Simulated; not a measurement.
# Charge state −1 of Nb_Sn in SnO2 (P4_2/mnm), part 2 of 2

How does the lattice of SnO2 (P4_2/mnm) respond to Nb_Sn at charge −1, and which states lie at the filling edge? The model is a cell of 72 host atoms with 1 Sn taken out and 1 Nb put in.

Plane-wave PAW DFT, r2SCAN; relaxation and single points of a defect supercell at fixed charge in a uniform background.

So far: Starting point; Relaxation, r2SCAN.

## Step 3: Single point

Level of this step: plane-wave PAW DFT, r2SCAN; single point of a charged defect supercell on the structure relaxed with r2SCAN; PAW set soft_1.

The relaxed structure is kept and the sampling changed to a 2×2×2 shifted mesh. This run also reports how far each state near the gap is spread, and the spin density at the nuclei.

The sampling is now a 2×2×2 shifted mesh.

qm1_M2.point/input.yaml reads:

```yaml
crystal:
  checkpoint: "../qm1_M2.relax.run"
  host: checkpoint
total_charge: -1
basis:
  ecutwfc: 500
  xc_grid: 2
hamiltonian:
  xc: r2scan
  pseudopotentials: { kind: paw, paw: { folder: soft_1 } }
kpoints:
  mp_grid: { grid: [2, 2, 2], shift: [0.5, 0.5, 0.5] }
magnetization:
  spin_polarized: true
  initial_magnetization: 2
  spin_locking: { lock_magnetization: hard }
scf:
  occupations: { method: fermi_dirac, width: 0.01 }
  max_iter: 100
output:
  forces: true
  eigenvalues: true
  charged_corrections:
    epsilon: [4.6, 4.6, 4.91]
    static_epsilon: [13.48, 13.48, 10.42]
    defect_position: [0.5, 0.5, 0.666667]
  eigenstates: { localisation: true }
  populations: true
  efg: {}
  band_densities: [{ bands: [v1, v1] }, { bands: [c1, c1] }]
  write_density: true
  write_potential: true
  volumetric_format: npy
checkpoint:
  read: "../qm1_M2.relax.run"
  write: "../qm1_M2.point.run"
  compress: false
  write_wavefunctions: false
  write_every: 100000
```

Command:

```sh
$ dft run input.yaml --threads 4 --pin off --max-ram 15073MiB --backend cpu --events-out ev --progress --plain --runs-dir out
```

Numbers of over 12 decimals in the logs are rounded to 6 here.

What it wrote:

```text
[...]
crystal.checkpoint: the structure is that of <dir>, a `relax` run, at its step 5: its result, under r2scan at a charge of -1 e; 72 atoms read, 0 with a starting moment; crystal.structure_sha256 for this input is
Nb, Sn: output.efg is read without spin–orbit coupling, which moves field gradients at and beside such atoms by some per cent and up to a factor of two; PAW files take it under magnetization.noncollinear and magnetization.spin_orbit
[...]
Crystal: 72 atoms, lattice volume = 869.415 Å³
Basis set: ecut = 500 eV, 22119 PW (Γ), exchange–correlation on 144×144×144 points (8 copies of the dense FFT grid, shifted against one another)
Bands: 385, of which v1, the nominal top of the filled ones, is band 312 counted from 1 (311 counted from 0)
Symmetry: 1 space group operations
[...]
k-points: 4 of 8 (time reversal used)
[...]
Stability of the state it starts from, as read at its close in the collinear treatment: not read, because the mixer in use, unlike msr1, does not test its closes by its own steps (another_mixer); its run was given moments
Starting moments: Σ|m| = 2 μB on 72 of 72 sites; this step starts from the density that it was given
[...]
SCF iter   8: F=-170746.389053 eV  HF=-170746.389052 eV  |F-HF|=2.43e-8  |Δ(HF+E_count)|=   2.59e-8  Δρ=1.27e-6 (↑9.59e-7 ↓1.27e-6)  dr2=2.25e-8  dr2_τ=3.72e-10  dr2_m=7.19e-10  M=2.000 μB ∫|m|=2.128 μB  ethr=1.60e-11  ⟨swp⟩=11.9  Hψ=18993  notcnv=0
SCF 1 converged in 8 iterations: F = -170746.389053 eV  dr2 = 2.25e-8
[...]
this state was not tested for a lower state beside it, because the mixer in use, unlike msr1, does not test its closes by its own steps (another_mixer; see scf.mixing.algorithm and scf.lower_state_search)
SCF converged after 8 iterations
Magnetization: 2.0000 μB (313.0000 up, 311.0000 down)
Absolute magnetization: 2.1118 μB (∫|ρ↑−ρ↓|, with the PAW one-centre terms)
[...]
Per-site moments (μB) at R_I (Å): [(0.00873499, 0.848416), (0.00895365, 0.847167), (0.00893415, 0.848563), [... 69 left out ...]
Free energy (F): -170746.389053 eV
[...]
Internal energy: -170746.389053 eV  (E = F + TS)
E sigma→0 (E₀):  -170746.389053 eV
Fermi energy:    11.908008 (↑ 12.409717, ↓ 10.362184) eV
[...]
--- Forces (eV/Å), atoms counted from 1 ---
  atom   1  Sn    -0.00619075    -0.00463538    -0.00119707
  atom   2  Sn    -0.00037435    -0.00722651     0.01489643
  [... 15 atoms left out ...]
  atom  18  O      0.00449192     0.00476649    -0.00610602
  [... 9 atoms left out ...]
  atom  28  O      0.00498422     0.00215651    -0.00048107
  [... 5 atoms left out ...]
  atom  34  O     -0.00735636     0.00151873    -0.00269305
  [... 1 atom left out ...]
  atom  36  O     -0.00510887    -0.00970890    -0.01045552
  [... 8 atoms left out ...]
  atom  45  O      0.00844410    -0.00425998     0.00022128
  [... 5 atoms left out ...]
  atom  51  O     -0.00295023    -0.00489206     0.00111008
  [... 4 atoms left out ...]
  atom  56  Sn     0.00540795     0.00211889     0.00089300
  [... 5 atoms left out ...]
  atom  62  Sn    -0.00521017     0.00487896     0.00352457
  [... 5 atoms left out ...]
  atom  68  Nb     0.00099091     0.00143675     0.00116352
  [... 2 atoms left out ...]
  atom  71  O     -0.00129903    -0.00629138     0.00721949
  [... 1 atom left out ...]
  max |Σ_I F_I| component: 2.00e-3 eV/Å
--- PAW observables at the nuclei: V_zz in 10²¹ V/m², potentials from the cell's mean, atoms counted from 1 ---
  [... 34 lines on atoms farther from the defect left out ...]
  atom  18  O  V_zz =    -6.876419   η = 0.5292   by run symmetry: allowed
            electrostatic potential = -626.937192 V   contact ρ = 2155.778598 e/Å³   contact ρ_s (e/Å³): all electrons +0.254791, valence +0.242554
  [... 18 lines on atoms farther from the defect left out ...]
  atom  28  O  V_zz =    -6.497179   η = 0.8645   by run symmetry: allowed
[...]
atom  34  O  V_zz =    -6.501903   η = 0.8635   by run symmetry: allowed
[...]
atom  36  O  V_zz =   -10.432322   η = 0.1208   by run symmetry: allowed
[...]
atom  45  O  V_zz =    -6.496205   η = 0.8624   by run symmetry: allowed
[...]
atom  51  O  V_zz =    -6.496936   η = 0.8640   by run symmetry: allowed
[...]
atom  56  Sn V_zz =    +4.798018   η = 0.9890   by run symmetry: allowed
[...]
atom  62  Sn V_zz =    +4.794696   η = 0.9900   by run symmetry: allowed
[...]
atom  68  Nb V_zz =    +9.464618   η = 0.9225   by run symmetry: allowed
[...]
atom  71  O  V_zz =    -6.874768   η = 0.5269   by run symmetry: allowed
[...]
F Makov-Payne    = n/a  (the rows are of the electrons' constant alone; dft place-levels tells what screens the charge)
[...]
--- Band table (eV; the first three rows and the last of 8) ---
[...]
[... further k-points left out ...]
--- Löwdin populations: 72 sites ---
  site symbol       q [e]    m [muB]
     0     Sn     12.1734     0.0279
     1     Sn     12.1745     0.0287
  [... 15 atoms left out ...]
    17      O      6.7981    -0.0013
  [... 9 atoms left out ...]
    27      O      6.8042     0.0005
  [... 5 atoms left out ...]
    33      O      6.8043     0.0005
  [... 1 atom left out ...]
    35      O      6.8686     0.0093
  [... 8 atoms left out ...]
    44      O      6.8041     0.0005
  [... 5 atoms left out ...]
    50      O      6.8042     0.0005
  [... 4 atoms left out ...]
    55     Sn     12.1903     0.0576
  [... 5 atoms left out ...]
    61     Sn     12.1903     0.0575
  [... 5 atoms left out ...]
    67     Nb     11.4952     0.8961
  [... 2 atoms left out ...]
    70      O      6.7981    -0.0014
  [... 1 atom left out ...]
  spilling = 0.005026 (of n_electrons = 624.000000)
--- Band densities, each state counted as filled ---
  window                                       electrons  max residual (eV)  cut levels
  bands: [v1, v1]                    1.000000 + 1.000000             1.8e-4           0
  bands: [c1, c1]                    1.000000 + 1.000000             9.7e-5           0
```

The job ended after 6.9 min (4 threads of Arm Neoverse V2, shared host; peak memory 8.1 GiB).

Under r2SCAN at a 2×2×2 shifted mesh the largest force component on this structure is 0.02 eV/Å.

States next to the filling edge at the first k-point, on the run's own zero (eigenstates.tsv). The participation number counts the atoms that a state is spread over, of 72; bands count from 0.

```tsv
spin	band	energy (eV)	occupation	participation	largest share on	share
down	305	8.354	1.00	35.0	O72	0.05
down	306	8.361	1.00	38.7	O24	0.04
down	307	8.444	1.00	32.8	O12	0.06
down	308	8.457	1.00	34.1	O47	0.05
down	309	8.468	1.00	46.9	O27	0.03
down	310	8.793	1.00	48.7	O21	0.02
down	311	11.930	0.00	68.6	Sn1	0.02
down	312	13.258	0.00	10.4	Nb68	0.29
down	313	13.324	0.00	4.5	Nb68	0.46
down	314	13.330	0.00	46.1	Nb68	0.06
down	315	13.724	0.00	24.6	Nb68	0.16
up	307	8.426	1.00	33.6	O12	0.05
up	308	8.438	1.00	34.2	O47	0.05
up	309	8.452	1.00	48.0	O27	0.03
up	310	8.775	1.00	48.8	O27	0.02
up	311	11.572	1.00	2.4	Nb68	0.64
up	312	11.871	1.00	69.0	Sn1	0.02
up	313	12.948	0.00	3.0	Nb68	0.56
up	314	13.177	0.00	6.0	Nb68	0.40
up	315	13.410	0.00	10.9	Nb68	0.28
up	316	13.486	0.00	49.1	Sn14	0.05
up	317	13.652	0.00	61.6	Nb68	0.04
```

Under r2SCAN at the first k-point of a 2×2×2 shifted mesh, the highest filled state is spin up, spread over 69 of 72 atoms, and the lowest empty one, 0.06 eV above it, is spin down, spread over 69 of 72 atoms.

Valence electrons by atom (Löwdin), nearest atoms first, with the excess over far atoms of the same element, which can also hold differences between inequivalent host sites (the log counts sites from 0):

```tsv
atom	distance from the centre (Å)	electrons	excess
Nb68	0.01	11.495	-
O71	2.02	6.798	-0.071
O18	2.03	6.798	-0.071
O34	2.06	6.804	-0.065
O51	2.06	6.804	-0.065
O28	2.06	6.804	-0.065
O45	2.06	6.804	-0.065
Sn56	3.21	12.190	0.017
```

The largest moments in the atoms' spheres: Nb68 0.46, Sn56 0.02, Sn62 0.02, O12 0.01, O6 0.01, O59 0.01 μB.

Isotropic hyperfine couplings from the contact spin densities (Fermi contact term with core polarisation, no dipolar part), the largest:

```tsv
atom	isotope	distance from the centre (Å)	contact spin density (e/Å³)	A (MHz)
Sn56	119Sn	3.21	10.5	-1305.3
Sn62	119Sn	3.21	10.5	-1304.9
Sn49	119Sn	3.72	6.71	-833.6
Sn43	119Sn	3.72	6.71	-832.8
Sn31	119Sn	3.71	6.70	-831.9
Sn25	119Sn	3.72	6.69	-831.2
Sn2	119Sn	7.44	6.24	-775.3
Sn8	119Sn	7.44	6.24	-774.5
Sn1	119Sn	5.87	5.98	-742.5
Sn55	119Sn	5.86	5.96	-740.3
```

Spin density in the ab plane at fractional z = 0.667, through the centre, with atoms of Sn and O and Nb within 0.45 Å of it.

Ten even steps from '0' (-0.01 e/Å³) to '9' (0.52 e/Å³), each cell a mean:
```
000000000000000000000000000
000000000000000000000000000
000000000000000000000000000
000000000000000000000000000
000000000000000000000000000
000000000000000000000000000
000000000000000000000000000
000000000000000000000000000
000000000001100000000000000
000000000013420000000000000
000000000026940000000000000
000000000013432100000000000
000000000000025731000000000
000000000000016731000000000
000000000000002210000000000
000000000000000000000000000
000000000000000000000000000
000000000000000000000000000
000000000000000000000000000
000000000000000000000000000
000000000000000000000000000
000000000000000000000000000
000000000000000000000000000
000000000000000000000000000
```
Columns run along a (9.5 Å), rows up along b (9.5 Å). Atoms in or near the plane, at fractional coordinates: Sn at (0.00, 0.00), O at (0.15, 0.15), O at (0.35, 0.35), Sn at (0.00, 0.50), O at (0.15, 0.65), O at (0.35, 0.85), Sn at (0.50, 0.00), O at (0.65, 0.15), O at (0.85, 0.35), Nb at (0.50, 0.50), O at (0.65, 0.65), O at (0.85, 0.85).

Valence density in the ab plane at fractional z = 0.667, through the centre, with atoms of Sn and O and Nb within 0.45 Å of it. It is the smooth field of the valence electrons, not physical close to the nuclei.

Ten even steps from '0' (0 e/Å³) to '9' (11 e/Å³), each cell a mean:
```
741000000000476200000000026
210000000000121000000000001
000000002421000000000133100
000000003641000000000156200
000000001320000000000123100
000000000000000000000000000
000110000000000001100000000
001352000000000025410000000
001463000000000026510000000
000121000000000012100000000
420000000000233100000000013
951000000001344200000000028
741000000001344200000000026
210000000000121000000000001
000000002431000000000133100
000000003651000000000156200
000000001320000000000123100
000000000000000000000000000
000110000000000001100000000
001353000000000025410000000
001463000000000025510000000
000121000000000011100000000
420000000000243100000000013
951000000001598300000000028
```
Columns run along a (9.5 Å), rows up along b (9.5 Å). Atoms in or near the plane, at fractional coordinates: Sn at (0.00, 0.00), O at (0.15, 0.15), O at (0.35, 0.35), Sn at (0.00, 0.50), O at (0.15, 0.65), O at (0.35, 0.85), Sn at (0.50, 0.00), O at (0.65, 0.15), O at (0.85, 0.35), Nb at (0.50, 0.50), O at (0.65, 0.65), O at (0.85, 0.85).

Electrostatic potential energy in the ab plane at fractional z = 0.667, through the centre, with atoms of Sn and O and Nb within 0.45 Å of it. With pseudopotentials it is smooth inside the atoms' cores, unlike the true potential.

Ten even steps from '0' (-33 eV) to '9' (16 eV), each cell a mean:
```
953799999973597358999998537
336899999776332478999987743
678999984126766889999621477
999999971015999999998400389
999999984138999999998622599
999999888899999999988888999
999757889999999986688899999
997102799999999830158999999
886102799999888720059999988
457546999997544663489999864
534899999984000268999998634
963799999972000048999998539
953799999973000058999998537
336899999776201479999987743
678999984126767899999621477
999999972005999999999400289
999999984238999999998622599
999998888899999999988888999
999757889999999985588899999
997202799999999840048999999
886102799999888830049999988
457546999987544664589999864
534899999984354368999998634
963799999973699458999998539
```
Columns run along a (9.5 Å; values clipped at the 3rd and 97th percentile), rows up along b (9.5 Å). Atoms in or near the plane, at fractional coordinates: Sn at (0.00, 0.00), O at (0.15, 0.15), O at (0.35, 0.35), Sn at (0.00, 0.50), O at (0.15, 0.65), O at (0.35, 0.85), Sn at (0.50, 0.00), O at (0.65, 0.15), O at (0.85, 0.35), Nb at (0.50, 0.50), O at (0.65, 0.65), O at (0.85, 0.85).

From the caveats of place-levels on the r2SCAN run of this state at a 2×2×2 shifted mesh, each cut to its opening words:

- charge −1 (2 μB): it parts from the run at its places by a charge that spreads by about 4.6 Å along one vector (1.7 Å or more is wide), by its potential at epsilon [4.6, 4.6, [...]
- charge −1 (2 μB): a band-filling correction moves a carrier to the host's band edge, which changes its energy by -1.878 eV
- charge −1 (2 μB): flagged: stability check not made

## Step 4: What came out

```json
{
 "charge": "−1",
 "total moment": "2.00 μB, locked in the input",
 "energy gained in the first finished relaxation of this state as set up": "1.55 eV, from the randomly displaced start",
 "largest displacement from the ideal sites": "0.03 Å",
 "neighbours of Nb68": "O 2.02, O 2.02, O 2.06, O 2.06, O 2.06, O 2.06 Å",
 "move of Nb68 off its site": "0.00 Å",
 "highest filled state at the first k-point": "spin up, spread over 69 of 72 atoms",
 "lowest empty state at the first k-point": "0.06 eV above it, spin down, spread over 69 of 72 atoms"
}
```

In words: At charge −1 the cell relaxes by 1.55 eV from its start (a figure that depends in part on that start) in its first finished relaxation; after the last one (r2SCAN) atoms stand up to 0.03 Å from the ideal sites; at the first k-point the highest filled state is spread over 69 of 72 atoms and the lowest empty one lies 0.06 eV above it. place-levels (r2SCAN) holds charge −1 at 2 μB (lowest) and 0 μB (0.19 eV over the lowest), and puts (0/−1) at 1.81 eV (with band filling) (no change of the lowest state) above the valence top, with a gap of 1.80 eV. The energy fell by 1.546 eV from the randomly displaced start; against the sites as typed, O71 ends farthest off, by 0.03 Å, once the mean shift is taken out. Against a neutral run at the same places, place-levels reads the difference in charge as wide (4.64 Å where it is widest against the cell, wide from 1.66 Å); the carrier so read can be that of either run. Under r2SCAN at a 2×2×2 shifted mesh, the place-levels run that reads this state adds a band-filling term of -1.88 eV, which it does where it finds carriers beyond a band edge of the host. What this leaves open: r2SCAN makes the gap too small and tends to spread out bound carriers; spin–orbit coupling, which can matter with heavy atoms, is left out.

[Logs are printed without paths, hosts, clocks, repeated set-up lines and the standing remarks that a program may print on its own settings, such as how far it seeks lower states.]

[Hosts, paths, dates, database ids (printed as entryN), source tags and the programs' standing remarks are cut or masked in the printed files.]

[A defect's name tells the site on which it was built; relaxed atoms can leave that site.]

[For some hosts the program warned that the k-mesh of the response run may be too coarse for force constants and the static dielectric constant; such warnings are not shown here.]
